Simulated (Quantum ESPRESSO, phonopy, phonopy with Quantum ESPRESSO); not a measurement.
```xyz
2
Lattice="0.000 3.332 3.332 3.332 0.000 3.332 3.332 3.332 0.000" Properties=species:S:1:pos:R:3 pbc="T T T" subject="Grüneisen parameters and expansion of RbBr (Fm-3m)" method="DFT LDA, scalar-relativistic, plane waves, GBRV ultrasoft pseudopotentials" program="Quantum ESPRESSO 7.5, phonopy with Quantum ESPRESSO 4.10.0 / 7.5 and phonopy 4.10.0" settings_of_one_run="cutoff 40 Ry, 4×4×4 k-mesh, fixed occupations, 2×2×2 supercell, supercell k mesh 2×2×2, displacement 0.02 Å" notes="The database entry behind the starting cell differs from later determinations by our own check (about 0.5 % short). The supercell is 7.9 Å across at its narrowest and was not tested against a larger one: only its own wavevectors are exact, and acoustic branches between them, with the entropy at low temperature, can be off." volume_expansion_coefficient_at_300_k="112.0 1e-6/K" isothermal_bulk_modulus_at_300_k="15.28 GPa" c_p_at_300_k="26.02 J/mol-atom/K" grueneisen_parameter_at_300_k="1.596" mean_mode_grueneisen_parameter_at_300_k="1.48"
Rb    0.000    0.000    0.000
Br    3.332    3.332    3.332
```

Measured cost of this study's runs, whether or not they are used above (LDA, RbBr, cutoff 40 Ry), on shared hosts:

| program | run | atoms | k-mesh | supercell | hardware | runs | wall time |
| --- | --- | --- | --- | --- | --- | --- | --- |
| Quantum ESPRESSO's pw.x | SCF | 2 | 4×4×4 | – | 8 MPI ranks of Arm Neoverse V2 | 7 | 2 to 2.2 s each |
| Quantum ESPRESSO's pw.x | cell relaxation | 2 | 4×4×4 | – | 8 MPI ranks of Arm Neoverse V2 | 1 | 9.6 s |
| Quantum ESPRESSO's ph.x | phonons by linear response | 2 | 4×4×4 | – | 8 MPI ranks of Arm Neoverse V2 | 6 | 32 to 36 s each |
| Quantum ESPRESSO's pw.x | SCF | 16 in the unit cell | 2×2×2 | 2×2×2 | 4 MPI ranks of Arm Neoverse V2 | 7 | 81 s to 1.7 min each |

Each time is that of one step. Some steps read the files of earlier runs, which need not all be listed here.

[Logs are printed without paths, hosts, clocks, repeated set-up lines and the standing remarks that a program may print on its own settings, such as how far it seeks lower states.]

[Hosts, paths, dates, database ids (printed as entryN), source tags and the programs' standing remarks are cut or masked in the printed files.]

[A step with changed settings may run another functional than the one named; its input shows which.]
